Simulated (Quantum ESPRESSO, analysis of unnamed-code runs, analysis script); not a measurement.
## AlP (F-43m):B_Al, transition levels from a 54-atom cell (Quantum ESPRESSO)

The cell holds 54 atoms: 26 Al, 27 P and 1 B. Its edges and angles: a = 11.598 Å, b = 11.598 Å, c = 11.598 Å, α = 60.0°, β = 60.0°, γ = 60.0°. It derives from AlP (space group F-43m). Nearest the centre at fractional (0.333, 0.667, 0.667): B35 at 0.01 Å, P36 at 2.07 Å, P34 at 2.08 Å, P30 at 2.08 Å, P18 at 2.08 Å, Al47 at 3.80 Å, Al51 at 3.80 Å, Al31 at 3.80 Å. The cell carries charge +1.

* method: Quantum ESPRESSO plane-wave DFT, PBEsol, GBRV 1.5 PBEsol potentials; relaxation of all atoms of a defect supercell at fixed charge in a uniform background (and 4 further levels or steps)
* program: Quantum ESPRESSO 7.5 and analysis script
* settings of one run: k points one point (1/4, 1/4, 1/4), cutoff 544.228 eV, 112 bands, valence Al: 3.0, B: 3.0, P: 5.0 e, potential kinds Al: us, B: us, P: us, pp set GBRV 1.5 PBEsol, ecut scale 0.9, cell from relaxed with Quantum ESPRESSO at this level in an earlier run
* cost: 9 runs, 73 min in all on 4 MPI ranks of Arm Neoverse V1, shared host (the runs of this entry)
* notes: The cell carries charge +1 in a uniform background. The program’s warnings: SCF correction compared to forces is large, negative rho and the system is metallic, specify occupations. Of the steps between neighbouring charges, (+1/0) (-0.27 eV) and (0/−1) (1.82 eV) lie outside the gap. Where such a step puts a carrier into a host band, it costs more at these k-points than at the band edge (no band-filling term is applied), and its value means little; where the carrier stays bound, the too small gap or a large relaxation puts the step outside. Keep in mind: PBEsol makes the gap too small and tends to spread out bound carriers; force components of up to 0.19 eV/Å remain in a run at the final settings.
* gap of the host: 1.45 eV
* formation energy at charge 0, Fermi level at the valence top, the exchanged atoms from their elements: 1.78 eV

With Quantum ESPRESSO, B_Al has no stable level inside the gap between charges −1 and +1 (the lowest state changes at (+1/0) -0.27 and (0/−1) 1.82 eV), in a gap of 1.45 eV. The largest correction, 0.131 eV at charge −1, is 0.186 eV from the point charge and -0.055 eV from the shift.

[Hosts, paths, dates, database ids (printed as entryN), source tags and the programs' standing remarks are cut or masked in the printed files.]
